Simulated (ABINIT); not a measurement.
Planning a run of ABINIT 10.8.3 on AgBr (Fm-3m). The input:

```
acell 3*1.0 Angstrom
rprim 
  -0.000000000000 2.870150000000 2.870150000000
  2.870150000000 0.000000000000 2.870150000000
  2.870150000000 2.870150000000 0.000000000000
ntypat 2
znucl 47 35
natom 2
typat 1 2
xred 
  0.000000000000 0.000000000000 0.000000000000
  0.500000000000 0.500000000000 0.500000000000
pp_dirpath "pseudos"
pseudos "Ag.upf, Br.upf"
ecut 39
ngkpt 6 6 6
nshiftk 1
shiftk 0 0 0
kptopt 1
chksymbreak 0
istwfk *1
occopt 1
irdwfk 1
optdriver 4
nband 70
gwcalctyp 0
ecutsigx 39
symsigma 1
nkptgw 2
kptgw 
  0.5000000000 0.0000000000 0.0000000000
  0.0000000000 0.0000000000 0.0000000000
bdgw 
  12 15
  11 17
ecuteps 5.2
irdscr 1
ppmodel 1
indata_prefix "in"
outdata_prefix "out"
tmpdata_prefix "tmp"
```

The database entry behind the starting cell differs from later determinations by our own check (about 0.6 % short of the room-temperature cell), so it need not match the best structure at ambient conditions.

```sh
OMP_NUM_THREADS=1 mpirun -n 4 abinit run.abi > log
```

Q: Estimate wall time and host memory on 4 MPI ranks of Intel Xeon Platinum 8488C (Sapphire Rapids), shared host.

It took 16 s; on shared hardware allow 8.1 s to 32 s. Peak host memory was 1.3 GiB.

[Paths, hosts, dates, memory and timing lines, banners, echoed tables and standing remarks are left out of the program output.]

[Logs are printed without paths, hosts, clocks, repeated set-up lines and the standing remarks that a program may print on its own settings, such as how far it seeks lower states.]

[Runs of the session that timed out or met a known fault of the program may be left out.]

[Hosts, paths, dates, database ids (printed as entryN), source tags and the programs' standing remarks are cut or masked in the printed files.]

[G0W0 gaps are taken among the corrected bands and points alone; a level outside them can change the order at an edge.]

[Where the unnamed code stands beside ABINIT at settings called matched, ABINIT's density can come from a denser mesh and the files from another edition; pairs whose starting gaps differed by over 0.03 eV were left out, so agreement reads better than it is.]
